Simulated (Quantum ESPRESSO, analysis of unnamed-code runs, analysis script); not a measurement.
**Li2O (Fm-3m):Li_i (8-fold void), transition levels from a 81-atom cell (Quantum ESPRESSO)**

At which Fermi levels does Li_i (8-fold void) in Li2O (Fm-3m) change its charge? Model: a cell of 81 host atoms with 1 Li put in.

Program: Quantum ESPRESSO 7.5. Level of theory: Quantum ESPRESSO plane-wave DFT, PBEsol, GBRV 1.5 PBEsol potentials. Results are calculated unless marked as measured.

### Step 1. Starting point

The cell holds 82 atoms: 55 Li and 27 O. Cell: a = 9.719 Å, b = 9.719 Å, c = 9.719 Å, α = 60.0°, β = 60.0°, γ = 60.0°. It derives from Li2O (space group Fm-3m). Nearest the centre at fractional (0.167, 0.833, 0.833): Li82 at 0.00 Å, Li16 at 1.98 Å, Li22 at 1.98 Å, Li26 at 1.98 Å, Li53 at 1.98 Å, Li25 at 1.98 Å, Li8 at 1.98 Å, Li20 at 1.98 Å.

As a file:

```
CELL_PARAMETERS angstrom
0.00000 6.87259 6.87259
6.87259 0.00000 6.87259
6.87259 6.87259 0.00000
ATOMIC_POSITIONS crystal
Li 0.25000 0.25000 0.25000
Li 0.08333 0.08333 0.08333
O 0.00000 0.00000 0.00000
Li 0.25000 0.25000 0.58333
Li 0.08333 0.08333 0.41667
O 0.00000 0.00000 0.33333
Li 0.25000 0.25000 0.91667
Li 0.08333 0.08333 0.75000
O 0.00000 0.00000 0.66667
Li 0.25000 0.58333 0.25000
Li 0.08333 0.41667 0.08333
O 0.00000 0.33333 0.00000
Li 0.25000 0.58333 0.58333
Li 0.08333 0.41667 0.41667
O 0.00000 0.33333 0.33333
Li 0.25000 0.58333 0.91667
Li 0.08333 0.41667 0.75000
O 0.00000 0.33333 0.66667
Li 0.25000 0.91667 0.25000
Li 0.08333 0.75000 0.08333
O 0.00000 0.66667 0.00000
Li 0.25000 0.91667 0.58333
Li 0.08333 0.75000 0.41667
O 0.00000 0.66667 0.33333
Li 0.25000 0.91667 0.91667
Li 0.08333 0.75000 0.75000
O 0.00000 0.66667 0.66667
Li 0.58333 0.25000 0.25000
Li 0.41667 0.08333 0.08333
O 0.33333 0.00000 0.00000
Li 0.58333 0.25000 0.58333
Li 0.41667 0.08333 0.41667
O 0.33333 0.00000 0.33333
Li 0.58333 0.25000 0.91667
Li 0.41667 0.08333 0.75000
O 0.33333 0.00000 0.66667
Li 0.58333 0.58333 0.25000
Li 0.41667 0.41667 0.08333
O 0.33333 0.33333 0.00000
Li 0.58333 0.58333 0.58333
Li 0.41667 0.41667 0.41667
O 0.33333 0.33333 0.33333
Li 0.58333 0.58333 0.91667
Li 0.41667 0.41667 0.75000
O 0.33333 0.33333 0.66667
Li 0.58333 0.91667 0.25000
Li 0.41667 0.75000 0.08333
O 0.33333 0.66667 0.00000
Li 0.58333 0.91667 0.58333
Li 0.41667 0.75000 0.41667
O 0.33333 0.66667 0.33333
Li 0.58333 0.91667 0.91667
Li 0.41667 0.75000 0.75000
O 0.33333 0.66667 0.66667
Li 0.91667 0.25000 0.25000
Li 0.75000 0.08333 0.08333
O 0.66667 0.00000 0.00000
Li 0.91667 0.25000 0.58333
Li 0.75000 0.08333 0.41667
O 0.66667 0.00000 0.33333
Li 0.91667 0.25000 0.91667
Li 0.75000 0.08333 0.75000
O 0.66667 0.00000 0.66667
Li 0.91667 0.58333 0.25000
Li 0.75000 0.41667 0.08333
O 0.66667 0.33333 0.00000
Li 0.91667 0.58333 0.58333
Li 0.75000 0.41667 0.41667
O 0.66667 0.33333 0.33333
Li 0.91667 0.58333 0.91667
Li 0.75000 0.41667 0.75000
O 0.66667 0.33333 0.66667
Li 0.91667 0.91667 0.25000
Li 0.75000 0.75000 0.08333
O 0.66667 0.66667 0.00000
Li 0.91667 0.91667 0.58333
Li 0.75000 0.75000 0.41667
O 0.66667 0.66667 0.33333
Li 0.91667 0.91667 0.91667
Li 0.75000 0.75000 0.75000
O 0.66667 0.66667 0.66667
Li 0.16667 0.83333 0.83333
```

Screening for the image-charge correction: ε∞ = 2.94, ε0 = 7.43, from a response run on this crystal (DFPT, PBEsol, ph.x of Quantum ESPRESSO) at that run's own cell.

The cell's shortest repeat is 9.7 Å.

### Step 2. Quantum ESPRESSO: the charge states

Each charge needs its own total energy at its own relaxed structure. These runs start from structures relaxed at a lower cutoff in the same cell. A uniform background keeps charged cells neutral.

Method: Quantum ESPRESSO plane-wave DFT, PBEsol, GBRV 1.5 PBEsol potentials. One state in full; the table below says how the others differ.

The input, pw.in:

```
&CONTROL
  calculation = 'relax'
  prefix = 'pwscf'
  outdir = './tmp'
  pseudo_dir = './pseudo'
  tprnfor = .true.
  disk_io = 'low'
  nstep = 70
  forc_conv_thr = 0.00097
  etot_conv_thr = 0.0001
/
&SYSTEM
  ibrav = 0
  nat = 82
  ntyp = 2
  ecutwfc = 40
  ecutrho = 324
  nbnd = 168
  occupations = 'smearing'
  smearing = 'fd'
  degauss = 0.00073499
  tot_charge = -1
  nosym = .true.
/
&ELECTRONS
  conv_thr = 8d-08
  electron_maxstep = 100
  mixing_beta = 0.5
/
&IONS
  ion_dynamics = 'bfgs'
/
ATOMIC_SPECIES
Li     6.9400 li_pbesol_v1.4.uspp.F.UPF
O     15.9990 o_pbesol_v1.2.uspp.F.UPF
CELL_PARAMETERS angstrom
   0.0000000000    6.8725859232    6.8725859232
   6.8725859232    0.0000000000    6.8725859232
   6.8725859232    6.8725859232    0.0000000000
ATOMIC_POSITIONS crystal
Li     0.2492233678    0.2483744853    0.2523488660
Li     0.0831706869    0.0855872152    0.0830327353
O      0.0084567715   -0.0049033764   -0.0099123037
[... 4 atom lines left out ...]
Li     0.0783499417    0.1017974071    0.7423045578
O      0.0046188340   -0.0087328864    0.6772428873
[... 6 atom lines left out ...]
Li     0.2571081325    0.5648315209    0.9205257130
[... 3 atom lines left out ...]
Li     0.0736318477    0.7461458943    0.1012124585
[... 1 atom line left out ...]
Li     0.2533230333    0.9268504932    0.5642404422
[... 2 atom lines left out ...]
Li     0.2557953319    0.9230772596    0.9225348846
Li     0.0770690421    0.7442764916    0.7444679343
[... 21 atom lines left out ...]
O      0.3222930715    0.6754687746   -0.0050928051
[... 4 atom lines left out ...]
Li     0.4360895921    0.7401357893    0.7455132790
[... 25 atom lines left out ...]
Li     0.8990724656    0.9191549268    0.9259475152
[... 2 atom lines left out ...]
Li     0.1697877642    0.8334356392    0.8315982099
K_POINTS crystal
1
0.25 0.25 0.25 1.0
```

The input, pp_potential.in:

```
&INPUTPP
  prefix = 'pwscf'
  outdir = './tmp'
  filplot = 'potential.dat'
  plot_num = 11
/
&PLOT
  nfile = 1
  filepp(1) = 'potential.dat'
  iflag = 3
  output_format = 6
  fileout = 'potential.cube'
/
```

The run is started by

```sh
> OMP_NUM_THREADS=1 mpirun -n 4 pw.x -in pw.in > pw.out
> OMP_NUM_THREADS=1 mpirun -n 4 pp.x -in pp_potential.in > pp_potential.out
```

Output:

```text
[shortened: banners, details of potentials and solvers, and blank lines are left out]
     one sub-group per band group will be used
     scalapack distributed-memory algorithm (size of sub-group:  2*  2 procs)
     bravais-lattice index     =            0
     lattice parameter (alat)  =      18.3668  a.u.
     unit-cell volume          =    4381.1400 (a.u.)^3
     number of atoms/cell      =           82
     number of atomic types    =            2
     number of electrons       =       328.00
     number of Kohn-Sham states=          168
     kinetic-energy cutoff     =      40.0000  Ry
     charge density cutoff     =     324.0000  Ry
     scf convergence threshold =      8.0E-08
     mixing beta               =       0.5000
     number of iterations used =            8  plain     mixing
     energy convergence thresh.=      1.0E-04
     force convergence thresh. =      9.7E-04
     Exchange-correlation= SLA  PW   PSX  PSC
                           (   1   4  10   8   0   0   0)
     nstep                     =           70
     crystal axes: (cart. coord. in units of alat)
               a(1) = (   0.000000   0.707107   0.707107 )
               a(2) = (   0.707107   0.000000   0.707107 )
               a(3) = (   0.707107   0.707107   0.000000 )
     PseudoPot. # 1 for Li read from file:
     li_pbesol_v1.4.uspp.F.UPF
     Pseudo is Ultrasoft, Zval =  3.0
     PseudoPot. # 2 for O  read from file:
     o_pbesol_v1.2.uspp.F.UPF
     Pseudo is Ultrasoft + core correction, Zval =  6.0
[...]
atomic species   valence    mass     pseudopotential
     Li                3.00     6.94000     Li( 1.00)
[...]
k = 0.1768 0.1768 0.1768 ( 18717 PWs)   bands (ev):
   -40.8656 -39.3940 -39.3699 -39.3633 -39.3571 -39.3503 -39.3409 -39.2977
[...]
the Fermi energy is     8.2969 ev
!    total energy              =   -1666.76122735 Ry
     estimated scf accuracy    <       0.00000005 Ry
[...]
convergence has been achieved in  14 iterations
     Forces acting on atoms (cartesian axes, Ry/au):
     atom    1 type  1   force =     0.00057822   -0.00011508   -0.00016217
[...]
Total force =     0.006243     Total SCF correction =     0.000308
[...]
number of scf cycles    =   1
     number of bfgs steps    =   0
     energy             new  =   -1666.7612273491 Ry
     new trust radius        =       0.0017009827 bohr
[...]
ATOMIC_POSITIONS (crystal)
Li               0.2491904332        0.2483949334        0.2523729397
[...]
Self-consistent Calculation
[...]
k = 0.1768 0.1768 0.1768 ( 18717 PWs)   bands (ev):
   -40.8919 -39.3906 -39.3647 -39.3589 -39.3538 -39.3461 -39.3378 -39.2935
[...]
the Fermi energy is     8.2987 ev
!    total energy              =   -1666.76134312 Ry
[...]
convergence has been achieved in   8 iterations
     Forces acting on atoms (cartesian axes, Ry/au):
     atom    1 type  1   force =     0.00018232   -0.00005017   -0.00010551
[...]
Total force =     0.003504     Total SCF correction =     0.000039
[...]
bfgs converged in   4 scf cycles and   3 bfgs steps
[...]
End of BFGS Geometry Optimization
     Final energy             =   -1666.7613431158 Ry
[...]
ATOMIC_POSITIONS (crystal)
Li               0.2490942048        0.2484496055        0.2524431130
[...]
JOB DONE.
```

It took 3.7 min on 4 MPI ranks of Arm Neoverse V2, shared host; peak memory 1.8 GiB; 15 min of CPU time.

The runs, on 4 MPI ranks of Arm Neoverse V2, shared host:

```csv
charge,moment held (μB),k-points,occupations,outcome,force calls,largest force component (eV/Å),time
−1,no spin,"one point at (¼, ¼, ¼)",0.01 eV wide,converged,4,0.023,3.7 min
+1,no spin,"one point at (¼, ¼, ¼)",fixed,converged,4,0.019,2.9 min
0,1,"one point at (¼, ¼, ¼)",fixed,converged,4,0.018,6.8 min
```

### Step 3. Corrections and levels

A charged cell interacts with its periodic copies and the background. The energy of a point charge, screened by the host's static dielectric constant, removes the leading part. The potential at far atoms (Gaussian weight of 0.7 Å), less the host's and less the model's, gives a shift, which enters times the charge.

The host is the defect-free supercell at the same k-points; band edges come from the unit cell, dense mesh. Chemical potentials: Li (bcc) and O (O2 molecule), in the same program.

Quantum ESPRESSO, by state, in eV:

```csv
charge,moment (μB),"energy over the host, electrons at the valence top",point-charge term,shift at far sites,its spread,correction
−1,0,-186.291,0.323,0.212,0.051,0.112
+1,0,-197.334,0.323,0.019,0.039,0.342
0,1,-191.820,0.000,0.115,0.036,0.000
```

Potentials at atomic sites for charge −1, some of the atoms:

```csv
atom,"distance from the model charge, at the starting site (Å)",potential less the host's (eV),point-charge model (eV)
Li26,2.123,-0.241,0.295
Li16,2.131,-0.193,0.292
O36,2.191,-0.041,0.268
Li38,3.805,0.086,-0.048
Li32,3.811,0.074,-0.049
Li35,3.815,0.043,-0.049
Li40,3.816,0.070,-0.049
Li61,3.822,0.046,-0.050
O24,4.001,-0.003,-0.061
O81,4.007,-0.007,-0.061
Li34,4.973,0.152,-0.090
Li23,4.992,0.116,-0.090
O66,5.100,0.065,-0.103
O63,5.119,-0.009,-0.102
Li41,5.945,0.102,-0.134
Li67,5.947,0.145,-0.113
O69,6.870,-0.011,-0.154
```

Levels between the charges obtained, the lowest state of each, in eV from the valence top:

```csv
level,corrected,uncorrected
(+1/0),5.172,5.514
(0/−1),5.641,5.529
```

Limit set by the element alone; other compounds of these elements are not counted. Chemical potentials from the elements' reference states: Li 0.00 eV, O -5.64 eV. Formation energies (Li-rich), with the Fermi level at the valence top and at the conduction bottom (gap 4.89 eV):

```csv
charge,at valence top (eV),at conduction bottom (eV),correction included (eV)
+1,-1.47,3.42,0.34
0,3.70,3.70,0.00
−1,9.34,4.45,0.11
```

(Fermi level (eV), lowest formation energy (eV)): (0.00, -1.47), (0.44, -1.03), (0.89, -0.59), (1.33, -0.14), (1.78, 0.30), (2.22, 0.75), (2.67, 1.19), (3.11, 1.64), (3.56, 2.08), (4.00, 2.53), (4.45, 2.97), (4.89, 3.42)

Limit set by the element alone; other compounds of these elements are not counted. Chemical potentials from the elements' reference states: O 0.00 eV, Li -2.82 eV. Formation energy by charge state (O-rich; gap 4.89 eV):

```csv
charge,at valence top (eV),at conduction bottom (eV),correction included (eV)
+1,1.35,6.24,0.34
0,6.52,6.52,0.00
−1,12.16,7.27,0.11
```

Fermi level (eV), lowest formation energy (eV) and a bar from the least value:
```
     0.00       1.35 
     0.44       1.79 ###
     0.89       2.23 #####
     1.33       2.68 ########
     1.78       3.12 ###########
     2.22       3.57 ##############
     2.67       4.01 ################
     3.11       4.46 ###################
     3.56       4.90 ######################
     4.00       5.35 #########################
     4.45       5.79 ###########################
     4.89       6.24 ##############################
```

### Step 4. What came out

| Item | Value |
| --- | --- |
| gap of the host | 4.89 eV |
| formation energy at charge plus 1, Fermi level at the valence top, the exchanged atoms from their elements | -1.47 eV |

In words: With Quantum ESPRESSO, Li_i (8-fold void) has no stable level inside the gap between charges −1 and +1 (the lowest state changes at (+1/0) 5.17 and (0/−1) 5.64 eV), in a gap of 4.89 eV. The largest correction, 0.342 eV at charge +1, is 0.323 eV from the point charge and 0.019 eV from the shift. Of the steps between neighbouring charges, (+1/0) (5.17 eV) and (0/−1) (5.64 eV) lie outside the gap. Where such a step puts a carrier into a host band, it costs more at these k-points than at the band edge (no band-filling term is applied), and its value means little; where the carrier stays bound, the too small gap or a large relaxation puts the step outside. At charge 0 the farther half of the atoms holds 51 % of the site moments, so the unpaired carrier is spread over the cell. At charge −1 and 0 the highest filled level, taken at these k-points, reaches the height of the host's conduction bottom or passes it, so a bound state there is at best a resonance with the band. Under Li-rich conditions the lowest formation energy of the charges run is negative for Fermi levels from 0.00 to 1.47 eV. Where the chemical potentials rest on the O2 molecule, as in the limit rich in that element, it is taken at 0 K, with no correction of the binding and no zero-point energy. Keep in mind: one k-point off the zone centre stands for the whole zone; PBEsol makes the gap too small and tends to spread out bound carriers.

[Logs are printed without paths, hosts, clocks, repeated set-up lines and the standing remarks that a program may print on its own settings, such as how far it seeks lower states.]

[Hosts, paths, dates, database ids (printed as entryN), source tags and the programs' standing remarks are cut or masked in the printed files.]

[Where a table of states has a column of steps, it counts the stored structures, which are thinned; the runs took as many ionic steps or more.]

[For some hosts the program warned that the k-mesh of the response run may be too coarse for force constants and the static dielectric constant; such warnings are not shown here.]
